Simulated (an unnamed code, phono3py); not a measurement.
# Scattering channels in MgO (Periclase, Fm-3m), one at a time

Aim: with force constants in hand, see how mesh, solver, isotopes and boundaries change the conductivity of MgO (Periclase).

Measurements to reproduce:
- thermal conductivity 60 W/m/K near room temperature (given in “Combining the AFLOW GIBBS and Elastic Libraries to efficiently and robustly screen thermo-mechanical properties of solids”, 2017, arXiv:1611.05714)
- thermal conductivity 60 W/m/K near room temperature (given in “Predicting the lattice thermal conductivity of solids by solving the Boltzmann transport equation: AFLOW - AAPL an automated, accurate and efficient framework”, 2017, arXiv:1611.05481)

Program: the unnamed code and phono3py 4.10.0. Level of theory: DFT LDA, scalar-relativistic, plane waves, PAW; PAW set soft_1, in the first sound run; inputs show where later runs differ. Results are calculated unless marked as measured.

The database entry behind the starting cell differs from later determinations by our own check (about 0.1 % long), so it need not match the best structure at ambient conditions.

## Step 1: The structure

It takes space group Fm-3m (No. 225, cubic). The conventional cell has a = 4.161 Å, b = 4.161 Å, c = 4.161 Å, α = 90.00°, β = 90.00°, γ = 90.00°. Nearest to Mg lie 6 O at 2.08 Å. Nearest to O lie 6 Mg at 2.08 Å. Farther neighbours and most contacts between anions are not listed.

Structure file:

```cif
data_structure
_symmetry_space_group_name_H-M 'P 1'
_symmetry_Int_Tables_number 1
_cell_length_a 2.9420
_cell_length_b 2.9420
_cell_length_c 2.9420
_cell_angle_alpha 60.000
_cell_angle_beta 60.000
_cell_angle_gamma 60.000
_cell_volume 18.01
loop_
_atom_site_label
_atom_site_type_symbol
_atom_site_fract_x
_atom_site_fract_y
_atom_site_fract_z
_atom_site_occupancy
Mg1 Mg 0.00000 0.00000 0.00000 1
O2 O 0.50000 0.50000 0.50000 1
```

## Step 2: The earlier run that gave the force constants

Contents of input.yaml:

```yaml
crystal:
  lattice:
    - [0.0, 2.0803230081, 2.0803230081]
    - [2.0803230081, 0.0, 2.0803230081]
    - [2.0803230081, 2.0803230081, 0.0]
  atoms:
    - { symbol: Mg, position: [0.0, 0.0, 0.0] }
    - { symbol: O, position: [0.5, 0.5, 0.5] }
kpoints:
  mp_grid: { grid: [8, 8, 8] }
hamiltonian:
  xc: lda
  pseudopotentials: { kind: paw, paw: { folder: soft_1 }, xc_functional: pbe }
scf:
  occupations: { method: fixed }
  lower_state_search: "off"
output:
  eigenvalues: true
phonons:
  method: fd
  dielectric: true
  supercell: [4, 4, 4]
  temperatures: { t_max: 1000, t_step: 50 }
  qpath:
    path:
      - [[0.0, 0.0, 0.0], [0.5, 0.0, 0.5], [0.5, 0.25, 0.75], [0.375, 0.375, 0.75], [0.0, 0.0, 0.0], [0.5, 0.5, 0.5], [0.625, 0.25, 0.625], [0.5, 0.25, 0.75], [0.5, 0.5, 0.5], [0.375, 0.375, 0.75]]
      - [[0.625, 0.25, 0.625], [0.5, 0.0, 0.5]]
    npoints: 10
  third_order: { supercell: [4, 4, 4], pair_cutoff: 5.246 }
  lattice_thermal_conductivity:
    qmesh: [25, 25, 25]
    temperatures: [100.0, 150.0, 200.0, 300.0, 400.0, 500.0, 600.0, 800.0]
    isotope_mass_variance:
      - { species: Mg, variance: 0.0007399 }
      - { species: O, variance: 3.359e-05 }
    solution: relaxation_time
```

On the command line:

```bash
> dft run input.yaml --threads 18 --pin off --max-ram 92160MiB --backend cuda --events-out ev --progress --plain --runs-dir out --max-vram 78GiB
```

The job ended after 4.1 min (1 × NVIDIA GB200 with 18 threads of Arm Neoverse V2, shared host; peak memory 2.9 GiB).

Numbers from this step:

```
highest frequency            : 713.3 cm⁻¹
κ at 300 K (relaxation time) : 62.66 W/m/K
dipole term                  : run
third-order blocks           : 6326
```

## Step 3: Relaxation-time solution

The base run: each mode relaxes on its own with natural isotopes, and rates are split into normal and umklapp parts.

This step: DFT LDA, scalar-relativistic, plane waves, PAW; PAW set soft_1; phono3py on the unnamed code's force constants (phono3py 4.10.0).

Contents of phono3py.yaml:

```yaml
phono3py:
  version: "4.10.0"
  frequency_unit_conversion_factor: 15.633302
  symmetry_tolerance: 1.00000e-05

physical_unit:
  atomic_mass: "AMU"
  length: "angstrom"

space_group:
  type: "Fm-3m"
  number: 225
  Hall_symbol: "-F 4 2 3"

primitive_matrix:
- [  1.000000000000000,  0.000000000000000,  0.000000000000000 ]
- [  0.000000000000000,  1.000000000000000,  0.000000000000000 ]
- [  0.000000000000000,  0.000000000000000,  1.000000000000000 ]

supercell_matrix:
- [   4,   0,   0 ]
- [   0,   4,   0 ]
- [   0,   0,   4 ]

# [primitive_cell block left out]
unit_cell:
  lattice:
  - [     0.000000000000000,     2.080323008100000,     2.080323008100000 ] # a
  - [     2.080323008100000,     0.000000000000000,     2.080323008100000 ] # b
  - [     2.080323008100000,     2.080323008100000,     0.000000000000000 ] # c
  points:
  - symbol: Mg # 1
    coordinates: [  0.000000000000000,  0.000000000000000,  0.000000000000000 ]
    mass: 24.305000
    reduced_to: 1
  - symbol: O # 2
    coordinates: [  0.500000000000000,  0.500000000000000,  0.500000000000000 ]
    mass: 15.999000
    reduced_to: 2

# [supercell block left out]
phonon_supercell_matrix:
- [   4,   0,   0 ]
- [   0,   4,   0 ]
- [   0,   0,   4 ]

# [phonon_primitive_cell block left out]
# [phonon_supercell block left out]
nac:
  born_effective_charge:
  - # 1 (Mg)
    - [  1.968099259339330,  0.000000000000000,  0.000000000000000 ]
    - [  0.000000000000000,  1.968099259339330,  0.000000000000000 ]
    - [  0.000000000000000,  0.000000000000000,  1.968099259339330 ]
  - # 2 (O)
    - [ -1.968099259339330,  0.000000000000000,  0.000000000000000 ]
    - [  0.000000000000000, -1.968099259339330,  0.000000000000000 ]
    - [  0.000000000000000,  0.000000000000000, -1.968099259339330 ]
  dielectric_constant:
    - [  3.181286149622061,  0.000000000000000,  0.000000000000000 ]
    - [  0.000000000000000,  3.181286149622060,  0.000000000000000 ]
    - [  0.000000000000000,  0.000000000000000,  3.181286149622061 ]
  unit_conversion_factor: 14.399645
```

On the command line:

```bash
> phono3py phono3py.yaml --mesh 25 25 25 --br --isotope --nu --ts 100 150 200 300 400 500 600 800
```

What it wrote:

```text
Rust backend (phonors) using rayon (8 threads).
Running in phono3py.load mode.
Spglib version 2.8.0
----------------------------- General settings -----------------------------
Run mode: conductivity-RTA
HDF5 data compression filter: gzip
Crystal structure was read from "phono3py.yaml".
Supercell (dim): [4 4 4]
Phonon supercell (dim-fc2): [4 4 4]
Primitive matrix:
  [1. 0. 0.]
  [0. 1. 0.]
  [0. 0. 1.]
Spacegroup: Fm-3m (225)
Use -v option to watch primitive cell, unit cell, and supercell structures.
NAC parameters were read from "phono3py.yaml".
fc3 was read from "fc3.hdf5".
fc2 was read from "fc2.hdf5".
----------------------------- Force constants ------------------------------
Max drift of fc3: -0.00000700 (xzx) -0.00000700 (xzx) -0.00000700 (xxz)
Max drift of fc2: 0.00001600 (xx) 0.00001600 (xx)
--------------------------- Calculation settings ---------------------------
Non-analytical term correction (NAC): True
NAC unit conversion factor:  14.39964
BZ integration: Tetrahedron-method
Temperature:  100.0  150.0  200.0  300.0  400.0 ... 800.0
Cutoff frequency: 0.01
Mesh sampling: [ 25 25 25 ]
Generating grid system ... [ 25 25 25 ]
fc3-r2q-transformation over three atoms: True
========================== Warning ==========================
 Phonon frequency of band index 1 at Gamma is calculated to be 0.013488.
 But this frequency is forced to be zero.
=============================================================
========================== Warning ==========================
 Phonon frequency of band index 2 at Gamma is calculated to be 0.013488.
 But this frequency is forced to be zero.
=============================================================
========================== Warning ==========================
 Phonon frequency of band index 3 at Gamma is calculated to be 0.013488.
 But this frequency is forced to be zero.
=============================================================
--------------------------- Phonon calculations ----------------------------
Use NAC by Gonze et al. (no real space sum in current implementation)
  PRB 50, 13035(R) (1994), PRB 55, 10355 (1997)
  G-cutoff distance: 1.58, Number of G-points: 307, Lambda: 0.29
Running harmonic phonon calculations...
-------------------- Lattice thermal conductivity (RTA) --------------------
Running heat capacity calculations...
Running velocity calculations...
Running isotope scattering calculations with tetrahedron method...
======================= Grid point 0 (1/455) =======================
q-point: ( 0.00  0.00  0.00)
Boundary mean free path (millimeter): 1000.000
Mass variance parameters: 7.40e-04 3.36e-05
Number of triplets: 455
Frequency     group velocity (x, y, z)     |gv|
   0.013   (   0.000    0.000    0.000)    0.000
   0.013   (   0.000    0.000    0.000)    0.000
   0.013   (   0.000    0.000    0.000)    0.000
  12.205   (   0.000    0.000    0.000)    0.000
  12.205   (   0.000    0.000    0.000)    0.000
  12.205   (   0.000    0.000    0.000)    0.000
======================= Grid point 1 (2/455) =======================
q-point: ( 0.04  0.00  0.00)
Boundary mean free path (millimeter): 1000.000
Mass variance parameters: 7.40e-04 3.36e-05
Number of triplets: 1469
Frequency     group velocity (x, y, z)     |gv|
   0.992   ( -34.190   34.190   34.190)   59.218
   0.992   ( -34.190   34.190   34.190)   59.218
   1.681   ( -58.065   58.065   58.065)  100.572
  12.196   (   0.615   -0.615   -0.615)    1.066
  12.196   (   0.615   -0.615   -0.615)    1.066
  21.395   (   1.846   -1.846   -1.846)    3.197
[452 grid points left out]
======================= Grid point 4107 (455/455) =======================
q-point: ( 0.72  0.48  0.24)
Boundary mean free path (millimeter): 1000.000
Mass variance parameters: 7.40e-04 3.36e-05
Number of triplets: 4069
Frequency     group velocity (x, y, z)     |gv|
  10.466   (   0.000    0.927   15.714)   15.741
  11.279   (  -0.000   25.958    2.436)   26.072
  11.623   (  -0.000  -21.392  -17.350)   27.543
  13.397   (   0.000   -1.324    7.563)    7.678
  15.053   (  -0.000   20.118    1.658)   20.186
  15.279   (  -0.000  -19.633   -5.136)   20.293
=================== End of collection of collisions ===================
----------- Thermal conductivity (W/m-k) with tetrahedron method -----------
#  T(K)        xx         yy         zz         yz         xz         xy
  100.0     286.653    286.653    286.653      0.000      0.000     -0.000
  150.0     133.004    133.004    133.004      0.000      0.000     -0.000
  200.0      92.819     92.819     92.819      0.000      0.000     -0.000
  300.0      62.430     62.430     62.430      0.000      0.000     -0.000
  400.0      48.169     48.169     48.169      0.000      0.000     -0.000
  500.0      39.413     39.413     39.413      0.000      0.000     -0.000
  600.0      33.402     33.402     33.402      0.000      0.000     -0.000
  800.0      25.632     25.632     25.632      0.000      0.000     -0.000

Thermal conductivity related properties were written into
"kappa-m252525.hdf5".
Summary of calculation was written in "phono3py.yaml".
```

Run time: 6.5 min. Hardware: 8 threads of Intel Xeon 6975P-C (Granite Rapids), shared host; peak memory 0.11 GiB.

This step gave:

* κ at 300 K: 62.43 W/m/K
* κ xx, yy, zz at 300 K: 62.43, 62.43, 62.43 W/m/K
* normal share of three-phonon scattering at 300 K: 0.689

W/m/K. Kappa, by row:

| T (K) | xx | yy | zz | yz | xz | xy |
| --- | --- | --- | --- | --- | --- | --- |
| 100 | 286.7 | 286.7 | 286.7 | 0 | 0 | 0 |
| 150 | 133 | 133 | 133 | 0 | 0 | 0 |
| 200 | 92.82 | 92.82 | 92.82 | 0 | 0 | 0 |
| 300 | 62.43 | 62.43 | 62.43 | 0 | 0 | 0 |
| 400 | 48.17 | 48.17 | 48.17 | 0 | 0 | 0 |
| 500 | 39.41 | 39.41 | 39.41 | 0 | 0 | 0 |
| 600 | 33.4 | 33.4 | 33.4 | 0 | 0 | 0 |
| 800 | 25.63 | 25.63 | 25.63 | 0 | 0 | 0 |

Table of lattice thermal conductivity, xx by temperature:

```csv
temperature (K),"lattice thermal conductivity, xx (W/m/K)"
100,287
150,133
200,92.8
300,62.4
400,48.2
500,39.4
600,33.4
800,25.6
```

Table of mean scattering rate at 300 K by frequency:

```
frequency (THz)  normal (1/ps)  umklapp (1/ps)
           0.45              -               -
           1.34         0.0199         0.00206
           2.23          0.045           0.013
           3.12         0.0921          0.0247
           4.02          0.193          0.0541
           4.91          0.269          0.0765
           5.80          0.229          0.0707
           6.69            0.2          0.0698
           7.59          0.162          0.0806
           8.48          0.127          0.0918
           9.37         0.0985          0.0848
          10.26         0.0963          0.0641
          11.15          0.152          0.0697
          12.05          0.219          0.0505
          12.94          0.251          0.0417
          13.83          0.204          0.0801
          14.72          0.188           0.207
          15.62           0.29           0.345
          16.51           0.47           0.463
          17.40          0.777           0.506
          18.29           1.23           0.485
          19.19           1.95           0.527
          20.08           3.68            1.03
          20.97           4.77            1.13
```

The base value at 300 K is 62.4 W/(m K).

The lattice thermal conductivity, xx is 62.4 W/m/K at 300 K, going as T^-0.9 above 200 K.

## Step 4: Two programs, one set of constants

This step: DFT LDA, scalar-relativistic, plane waves, PAW; PAW set soft_1 (unnamed code).

The unnamed code's figure includes its coherence part. Comparison, by row:

```csv
T (K),unnamed-code RTA (W/m/K),phono3py RTA (W/m/K),difference (%)
100,286.9,286.7,-0.07
150,133.2,133,-0.15
200,93,92.82,-0.19
300,62.66,62.43,-0.37
400,48.44,48.17,-0.56
500,39.72,39.41,-0.78
600,33.75,33.4,-1.04
800,26.03,25.63,-1.54
```

## Step 5: Without isotopes, third order supercell 4×4×4, supercell 4×4×4

Leaving out the isotope term shows how much the natural mass disorder scatters.

This step: DFT LDA, scalar-relativistic, plane waves, PAW; PAW set soft_1; phono3py on the unnamed code's force constants (phono3py 4.10.0).

phono3py.yaml is that of step 3.

On the command line:

```bash
> phono3py phono3py.yaml --mesh 25 25 25 --br --ts 100 150 200 300 400 500 600 800
```

What it wrote:

```text
[banner, memory and clock lines left out]
Rust backend (phonors) using rayon (8 threads).
Running in phono3py.load mode.
Spglib version 2.8.0
----------------------------- General settings -----------------------------
Run mode: conductivity-RTA
HDF5 data compression filter: gzip
Crystal structure was read from "phono3py.yaml".
Supercell (dim): [4 4 4]
Phonon supercell (dim-fc2): [4 4 4]
Primitive matrix:
  [1. 0. 0.]
  [0. 1. 0.]
  [0. 0. 1.]
Spacegroup: Fm-3m (225)
Use -v option to watch primitive cell, unit cell, and supercell structures.
NAC parameters were read from "phono3py.yaml".
fc3 was read from "fc3.hdf5".
fc2 was read from "fc2.hdf5".
----------------------------- Force constants ------------------------------
Max drift of fc3: -0.00000700 (xzx) -0.00000700 (xzx) -0.00000700 (xxz)
Max drift of fc2: 0.00001600 (xx) 0.00001600 (xx)
--------------------------- Calculation settings ---------------------------
Non-analytical term correction (NAC): True
NAC unit conversion factor:  14.39964
BZ integration: Tetrahedron-method
Temperature:  100.0  150.0  200.0  300.0  400.0 ... 800.0
Cutoff frequency: 0.01
Mesh sampling: [ 25 25 25 ]
Generating grid system ... [ 25 25 25 ]
fc3-r2q-transformation over three atoms: True
========================== Warning ==========================
 Phonon frequency of band index 1 at Gamma is calculated to be 0.013488.
 But this frequency is forced to be zero.
========================== Warning ==========================
 Phonon frequency of band index 2 at Gamma is calculated to be 0.013488.
 But this frequency is forced to be zero.
========================== Warning ==========================
 Phonon frequency of band index 3 at Gamma is calculated to be 0.013488.
 But this frequency is forced to be zero.
--------------------------- Phonon calculations ----------------------------
  PRB 50, 13035(R) (1994), PRB 55, 10355 (1997)
  G-cutoff distance: 1.58, Number of G-points: 307, Lambda: 0.29
Running harmonic phonon calculations...
-------------------- Lattice thermal conductivity (RTA) --------------------
Running heat capacity calculations...
Running velocity calculations...
======================= Grid point 0 (1/455) =======================
q-point: ( 0.00  0.00  0.00)
Boundary mean free path (millimeter): 1000.000
Number of triplets: 455
Frequency     group velocity (x, y, z)     |gv|
   0.013   (   0.000    0.000    0.000)    0.000
   0.013   (   0.000    0.000    0.000)    0.000
   0.013   (   0.000    0.000    0.000)    0.000
  12.205   (   0.000    0.000    0.000)    0.000
  12.205   (   0.000    0.000    0.000)    0.000
  12.205   (   0.000    0.000    0.000)    0.000
======================= Grid point 1 (2/455) =======================
q-point: ( 0.04  0.00  0.00)
Boundary mean free path (millimeter): 1000.000
Number of triplets: 1469
Frequency     group velocity (x, y, z)     |gv|
   0.992   ( -34.190   34.190   34.190)   59.218
   0.992   ( -34.190   34.190   34.190)   59.218
   1.681   ( -58.065   58.065   58.065)  100.572
  12.196   (   0.615   -0.615   -0.615)    1.066
  12.196   (   0.615   -0.615   -0.615)    1.066
  21.395   (   1.846   -1.846   -1.846)    3.197
[452 grid points left out]
======================= Grid point 4107 (455/455) =======================
q-point: ( 0.72  0.48  0.24)
Boundary mean free path (millimeter): 1000.000
Number of triplets: 4069
Frequency     group velocity (x, y, z)     |gv|
  10.466   (   0.000    0.927   15.714)   15.741
  11.279   (  -0.000   25.958    2.436)   26.072
  11.623   (  -0.000  -21.392  -17.350)   27.543
  13.397   (   0.000   -1.324    7.563)    7.678
  15.053   (  -0.000   20.118    1.658)   20.186
  15.279   (  -0.000  -19.633   -5.136)   20.293
=================== End of collection of collisions ===================
----------- Thermal conductivity (W/m-k) with tetrahedron method -----------
#  T(K)        xx         yy         zz         yz         xz         xy
  100.0     384.416    384.416    384.416      0.000      0.000     -0.000
  150.0     176.706    176.706    176.706      0.000      0.000     -0.000
  200.0     119.004    119.004    119.004      0.000      0.000     -0.000
  300.0      75.201     75.201     75.201      0.000      0.000     -0.000
  400.0      55.801     55.801     55.801      0.000      0.000     -0.000
  500.0      44.509     44.509     44.509      0.000      0.000     -0.000
  600.0      37.054     37.054     37.054      0.000      0.000     -0.000
  800.0      27.776     27.776     27.776      0.000      0.000     -0.000

Thermal conductivity related properties were written into
"kappa-m252525.hdf5".
Summary of calculation was written in "phono3py.yaml".
```

The job ended after 6.3 min (8 threads; peak memory 0.11 GiB; 50 min of CPU time).

This step gave:

- κ at 300 K: 75.2 W/m/K
- κ xx, yy, zz at 300 K: 75.2, 75.2, 75.2 W/m/K

W/m/K. Kappa, by row:

```
T (K)     xx     yy     zz  yz  xz  xy
  100  384.4  384.4  384.4   0   0   0
  150  176.7  176.7  176.7   0   0   0
  200    119    119    119   0   0   0
  300   75.2   75.2   75.2   0   0   0
  400   55.8   55.8   55.8   0   0   0
  500  44.51  44.51  44.51   0   0   0
  600  37.05  37.05  37.05   0   0   0
  800  27.78  27.78  27.78   0   0   0
```

κ at 300 K goes from 62.4 in the base run to 75.2 W/(m K).

[end of part 1 of 3]

[Logs are printed without paths, hosts, clocks, repeated set-up lines and the standing remarks that a program may print on its own settings, such as how far it seeks lower states.]

[Hosts, paths, dates, database ids (printed as entryN), source tags and the programs' standing remarks are cut or masked in the printed files.]

[A step with changed settings may run another functional than the one named; its input shows which.]

[Pressures of single members of a volume series are the stress at the run's cutoff; with an incomplete basis they can lie off −dE/dV of the same runs, and they are not shown converged.]
